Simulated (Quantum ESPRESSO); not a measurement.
# Magnetic state of CuH2O2 (Spertiniite) from several starts

Does CuH2O2 (Spertiniite) prefer parallel or opposed moments?

Program: Quantum ESPRESSO 7.5. Level of theory: PBEsol; plane waves with GBRV 1.5 PBEsol potentials, no spin-orbit coupling. Results are calculated unless marked as measured.

### Step 1. Set-up

Symmetry: Cmc2_1, No. 36, orthorhombic system. Conventional cell: a = 2.947 Å, b = 10.593 Å, c = 5.256 Å, α = 90.00°, β = 90.00°, γ = 90.00°. Cu has 5 O at 1.95 to 2.36 Å nearest. Nearest to H lie 1 O at 1.00 Å. Nearest to H lie 1 O at 1.07 Å. Nearest to O lie 2 H at 1.00 to 1.92 Å and 2 Cu at 1.97 Å. Nearest to O lie 1 H at 1.07 Å and 3 Cu at 1.95 to 2.36 Å. Farther neighbours and most contacts between anions are not listed.

The cell comes from the Crystallography Open Database.

### Step 2. Start 1: ferro ++

The signs are those of the starting moments on the seeded atoms, the atoms that are given a moment.

File pw.in:

```
&CONTROL
  calculation = 'scf'
  prefix = 'pwscf'
  outdir = './tmp'
  pseudo_dir = './pseudo'
  disk_io = 'nowf'
/
&SYSTEM
  ibrav = 0
  celldm(1) = 8
  nat = 10
  ntyp = 3
  ecutwfc = 40
  ecutrho = 280
  nbnd = 47
  occupations = 'smearing'
  smearing = 'fd'
  degauss = 0.00367493
  nspin = 2
  starting_magnetization(1) = 0.0526
  starting_magnetization(2) = 0
  starting_magnetization(3) = 0
/
&ELECTRONS
  conv_thr = 2d-08
  electron_maxstep = 150
  mixing_beta = 0.3
/
ATOMIC_SPECIES
Cu     63.5460 cu_pbesol_v1.2.uspp.F.UPF
H       1.0080 h_pbesol_v1.4.uspp.F.UPF
O      15.9990 o_pbesol_v1.2.uspp.F.UPF
CELL_PARAMETERS alat
   0.3480757413678   -1.2511168023850    0.0000000000000
   0.3480757413678    1.2511168023850    0.0000000000000
   0.0000000000000    0.0000000000000    1.2416445501854
ATOMIC_POSITIONS crystal
Cu      0.8180000000    0.1820000000    0.2500000000
Cu      0.1820000000    0.8180000000    0.7500000000
H       0.4942000000    0.5058000000    0.4118000000
H       0.5058000000    0.4942000000    0.9118000000
H       0.0999000000    0.9001000000    0.1914000000
H       0.9001000000    0.0999000000    0.6914000000
O       0.4417000000    0.5583000000    0.2534000000
O       0.5583000000    0.4417000000    0.7534000000
O       0.2006000000    0.7994000000    0.1967000000
O       0.7994000000    0.2006000000    0.6967000000
K_POINTS automatic
8 8 4 0 0 0
```

On the command line:

```sh
> OMP_NUM_THREADS=1 mpirun -n 4 pw.x -nk 4 -in pw.in > pw.out
```

The program printed:

```text
Program PWSCF v.7.5 starts

     Message from routine setup:
     using ibrav=0 with symmetry is DISCOURAGED, use correct ibrav instead

     K-points division:     npool     =       4
     Subspace diagonalization in iterative solution of the eigenvalue problem:

     G-vector sticks info
     --------------------
     sticks:   dense  smooth     PW     G-vecs:    dense   smooth      PW
     Sum        1239     715    253                43839    18841    3959

     Using Slab Decomposition

     bravais-lattice index     =            0
     lattice parameter (alat)  =       8.0000  a.u.
     unit-cell volume          =     553.6928 (a.u.)^3
     number of atoms/cell      =           10
     number of atomic types    =            3
     number of electrons       =        66.00
     number of Kohn-Sham states=           47
     kinetic-energy cutoff     =      40.0000  Ry
     charge density cutoff     =     280.0000  Ry
     scf convergence threshold =      2.0E-08
     mixing beta               =       0.3000
     number of iterations used =            8  plain     mixing
     Exchange-correlation= SLA  PW   PSX  PSC
                           (   1   4  10   8   0   0   0)

     celldm(1)=   8.000000  celldm(2)=   0.000000  celldm(3)=   0.000000
     celldm(4)=   0.000000  celldm(5)=   0.000000  celldm(6)=   0.000000

     crystal axes: (cart. coord. in units of alat)
               a(1) = (   0.348076  -1.251117   0.000000 )
               a(2) = (   0.348076   1.251117   0.000000 )
               a(3) = (   0.000000   0.000000   1.241645 )

     reciprocal axes: (cart. coord. in units 2 pi/alat)
               b(1) = (  1.436469 -0.399643  0.000000 )
               b(2) = (  1.436469  0.399643 -0.000000 )
               b(3) = ( -0.000000  0.000000  0.805383 )

     PseudoPot. # 1 for Cu read from file:
     cu_pbesol_v1.2.uspp.F.UPF
     Pseudo is Ultrasoft + core correction, Zval = 19.0
     Generated by new atomic code, or converted to UPF format
     Using radial grid of  867 points,  6 beta functions with:
                l(1) =   0
                l(2) =   0
                l(3) =   1
                l(4) =   1
                l(5) =   2
                l(6) =   2
     Q(r) pseudized with  8 coefficients,  rinner =    1.150   1.150   1.150
                                                       1.150   1.150

     PseudoPot. # 2 for H  read from file:
     h_pbesol_v1.4.uspp.F.UPF
     Pseudo is Ultrasoft, Zval =  1.0
     Generated by new atomic code, or converted to UPF format
     Using radial grid of  615 points,  2 beta functions with:
                l(1) =   0
                l(2) =   0
     Q(r) pseudized with  8 coefficients,  rinner =    0.700

     PseudoPot. # 3 for O  read from file:
     o_pbesol_v1.2.uspp.F.UPF
     Pseudo is Ultrasoft + core correction, Zval =  6.0
     Generated by new atomic code, or converted to UPF format
     Using radial grid of  737 points,  5 beta functions with:
                l(1) =   0
                l(2) =   0
                l(3) =   1
                l(4) =   1
                l(5) =   2
     Q(r) pseudized with  8 coefficients,  rinner =    0.900   0.900   0.900
                                                       0.900   0.900

     atomic species   valence    mass     pseudopotential
     Cu               19.00    63.54600     Cu( 1.00)
     H                 1.00     1.00800     H ( 1.00)
     O                 6.00    15.99900     O ( 1.00)

     Starting magnetic structure
     atomic species   magnetization
     Cu              0.053
     H               0.000
     O               0.000

      4 Sym. Ops. (no inversion) found ( 2 have fractional translation)

   Cartesian axes

     site n.     atom                  positions (alat units)
         1        Cu     tau(   1) = (   0.3480757  -0.7957103   0.3104111  )
         2        Cu     tau(   2) = (   0.3480757   0.7957103   0.9312334  )
         3        H      tau(   3) = (   0.3480757   0.0145130   0.5113092  )
         4        H      tau(   4) = (   0.3480757  -0.0145130   1.1321315  )
         5        H      tau(   5) = (   0.3480757   1.0011437   0.2376508  )
         6        H      tau(   6) = (   0.3480757  -1.0011437   0.8584730  )
         7        O      tau(   7) = (   0.3480757   0.1458802   0.3146327  )
         8        O      tau(   8) = (   0.3480757  -0.1458802   0.9354550  )
         9        O      tau(   9) = (   0.3480757   0.7491687   0.2442315  )
        10        O      tau(  10) = (   0.3480757  -0.7491687   0.8650538  )

     number of k points=    63  Fermi-Dirac smearing, width (Ry)=  0.0037
                       cart. coord. in units 2pi/alat
        k(    1) = (   0.0000000   0.0000000   0.0000000), wk =   0.0039062
        k(    2) = (   0.0000000   0.0000000   0.2013459), wk =   0.0078125
        k(    3) = (   0.0000000   0.0000000  -0.4026917), wk =   0.0039062
        k(    4) = (   0.1795586   0.0499554   0.0000000), wk =   0.0156250
        k(    5) = (   0.1795586   0.0499554   0.2013459), wk =   0.0312500
        [... 58 further k-points ...]

     Dense  grid:    43839 G-vectors     FFT dimensions: (  60,  60,  54)

     Smooth grid:    18841 G-vectors     FFT dimensions: (  45,  45,  40)

     Check: negative core charge=   -0.000003
     Generating pointlists ...
     new r_m :   0.1899 (alat units)  1.5188 (a.u.) for type    1
     new r_m :   0.0976 (alat units)  0.7805 (a.u.) for type    2
     new r_m :   0.0976 (alat units)  0.7805 (a.u.) for type    3

     Initial potential from superposition of free atoms

     starting charge      63.9999, renormalised to      66.0000
     Starting wfcs are   46 randomized atomic wfcs +    1 random wfcs

     Self-consistent Calculation

     iteration #  1     ecut=    40.00 Ry     beta= 0.30
     Davidson diagonalization with overlap
     ethr =  1.00E-02,  avg # of iterations =  5.7

     total energy              =    -940.16523677 Ry
     estimated scf accuracy    <       1.42083128 Ry

     total magnetization       =     1.90 Bohr mag/cell
     absolute magnetization    =     2.00 Bohr mag/cell

     iteration #  2     ecut=    40.00 Ry     beta= 0.30
     Davidson diagonalization with overlap
     ethr =  2.15E-03,  avg # of iterations =  2.1

     total energy              =    -940.42707350 Ry
     estimated scf accuracy    <       0.48673267 Ry

     total magnetization       =     0.67 Bohr mag/cell
     absolute magnetization    =     0.77 Bohr mag/cell

     iteration #  3     ecut=    40.00 Ry     beta= 0.30
     Davidson diagonalization with overlap
     ethr =  7.37E-04,  avg # of iterations =  1.3

     total energy              =    -940.47502758 Ry
     estimated scf accuracy    <       0.05604764 Ry

     total magnetization       =     1.39 Bohr mag/cell
     absolute magnetization    =     1.47 Bohr mag/cell

     [... further iterations left out ...]

     iteration # 11     ecut=    40.00 Ry     beta= 0.30
     Davidson diagonalization with overlap
     ethr =  7.49E-09,  avg # of iterations =  1.6

     total energy              =    -940.48032358 Ry
     estimated scf accuracy    <       0.00000123 Ry

     total magnetization       =     1.50 Bohr mag/cell
     absolute magnetization    =     1.61 Bohr mag/cell

     iteration # 12     ecut=    40.00 Ry     beta= 0.30
     Davidson diagonalization with overlap
     ethr =  1.87E-09,  avg # of iterations =  1.5

     total energy              =    -940.48032385 Ry
     estimated scf accuracy    <       0.00000019 Ry

     total magnetization       =     1.50 Bohr mag/cell
     absolute magnetization    =     1.61 Bohr mag/cell

     iteration # 13     ecut=    40.00 Ry     beta= 0.30
     Davidson diagonalization with overlap
     ethr =  2.93E-10,  avg # of iterations =  2.5

     total energy              =    -940.48032401 Ry
     estimated scf accuracy    <       0.00000003 Ry

     total magnetization       =     1.50 Bohr mag/cell
     absolute magnetization    =     1.61 Bohr mag/cell

     iteration # 14     ecut=    40.00 Ry     beta= 0.30
     Davidson diagonalization with overlap
     ethr =  4.55E-11,  avg # of iterations =  1.6

     Magnetic moment per site  (integrated on atomic sphere of radius R)
     atom   1 (R=0.190)  charge= 16.4083  magn=  0.5052
     atom   2 (R=0.190)  charge= 16.4083  magn=  0.5052
     atom   3 (R=0.098)  charge=  0.3913  magn= -0.0003
     atom   4 (R=0.098)  charge=  0.3913  magn= -0.0003
     atom   5 (R=0.098)  charge=  0.3395  magn=  0.0033
     atom   6 (R=0.098)  charge=  0.3395  magn=  0.0033
     atom   7 (R=0.098)  charge=  2.0603  magn=  0.0570
     atom   8 (R=0.098)  charge=  2.0603  magn=  0.0570
     atom   9 (R=0.098)  charge=  2.0485  magn=  0.0534
     atom  10 (R=0.098)  charge=  2.0485  magn=  0.0534

     End of self-consistent calculation

     Number of k-points >= 100: set verbosity='high' to print the bands.

     the Fermi energy is     6.4357 ev

!    total energy              =    -940.48032405 Ry
     estimated scf accuracy    <          7.7E-09 Ry
     smearing contrib. (-TS)   =      -0.00169900 Ry
     internal energy E=F+TS    =    -940.47862505 Ry

     The total energy is F=E-TS. E is the sum of the following terms:
     one-electron contribution =    -838.02451627 Ry
     hartree contribution      =     446.01727052 Ry
     xc contribution           =    -108.10034475 Ry
     ewald contribution        =    -440.37103455 Ry

     total magnetization       =     1.50 Bohr mag/cell
     absolute magnetization    =     1.61 Bohr mag/cell

     convergence has been achieved in  14 iterations

=------------------------------------------------------------------------------=
   JOB DONE.
=------------------------------------------------------------------------------=
```

Elapsed: 1.7 min, on 4 MPI ranks of Arm Neoverse V2, shared host; peak memory 0.71 GiB.

Spin moment in the atom's sphere by atom:

| atom | spin moment in the atom's sphere (μB) |
| --- | --- |
| Cu1 | 0.505 |
| Cu2 | 0.505 |
| H3 | 0.000 |
| H4 | 0.000 |
| H5 | 0.003 |
| H6 | 0.003 |
| O7 | 0.057 |
| O8 | 0.057 |
| O9 | 0.053 |
| O10 | 0.053 |

Read from the output:

```
smearing term TS       : 0.02312 eV
magnetization          : 1.502 μB
absolute magnetization : 1.613 μB
final state            : ferromagnetic
```

Spin density in the bc plane of the conventional cell at fractional x = 0.000, with atoms of Cu and H and O within 0.2 Å of it.

Ten even steps from '_' (0.0 e/Å³) to '@' (1.7 e/Å³), each cell a mean:
```
____________________________________________________________
____________________________________________________________
________________________..______________________::..________
____________..__________....__________________..@@++________
____________________________________________________________
____________________________________________________________
____________________________________________________________
____________________________________________________________
____________________________________________________________
__________::..____________________..________________________
________..@@==____________________..__________..____________
____________________________________________________________
____________________________________________________________
____________________________________________________________
```
Columns run along b (10.6 Å), rows up along c (5.3 Å), edges of the conventional cell, whose origin can differ from the input's. Atoms in or near the plane, at fractional coordinates: Cu at (0.18, 0.25), Cu at (0.82, 0.75), H at (0.51, 0.41), H at (0.49, 0.91), H at (0.90, 0.19), H at (0.10, 0.69), O at (0.56, 0.25), O at (0.44, 0.75), O at (0.80, 0.20), O at (0.20, 0.70).

Valence density in the bc plane of the conventional cell at fractional x = 0.000, with atoms of Cu and H and O within 0.2 Å of it. It is the smooth field of the valence electrons, not physical close to the nuclei.

Ten steps, logarithmic in the rise over the least value, from '0' (0 e/Å³) to '9' (58 e/Å³), each cell a mean:
```
000000000000012100000000000000
000000100001233200000002331000
000012320002454200000015873100
001234531002454200000026994100
001234541001343100000014652000
000113320000111000000001210000
000001100000000000000000000000
000000000000001210000000000000
000023310000001332100001100000
000268730000001344310013321000
000279840000001355310124542100
000146520000000233200025542200
000012100000000111000013321000
000000000000000000000001100000
```
Columns run along b (10.6 Å), rows up along c (5.3 Å), edges of the conventional cell, whose origin can differ from the input's. Atoms in or near the plane, at fractional coordinates: Cu at (0.18, 0.25), Cu at (0.82, 0.75), H at (0.51, 0.41), H at (0.49, 0.91), H at (0.90, 0.19), H at (0.10, 0.69), O at (0.56, 0.25), O at (0.44, 0.75), O at (0.80, 0.20), O at (0.20, 0.70).

(Continued in part 2 of 2.)

[Logs and program files are shortened in this print: banners, set-up blocks, solver, clock and traceback lines can be left out without a mark of their own.]

[Logs are printed without paths, hosts, clocks, repeated set-up lines and the standing remarks that a program may print on its own settings, such as how far it seeks lower states.]

[Hosts, paths, dates, database ids (printed as entryN), source tags and the programs' standing remarks are cut or masked in the printed files.]

[Where a cell is said to come from a database of computed structures, the database is the Materials Project.]
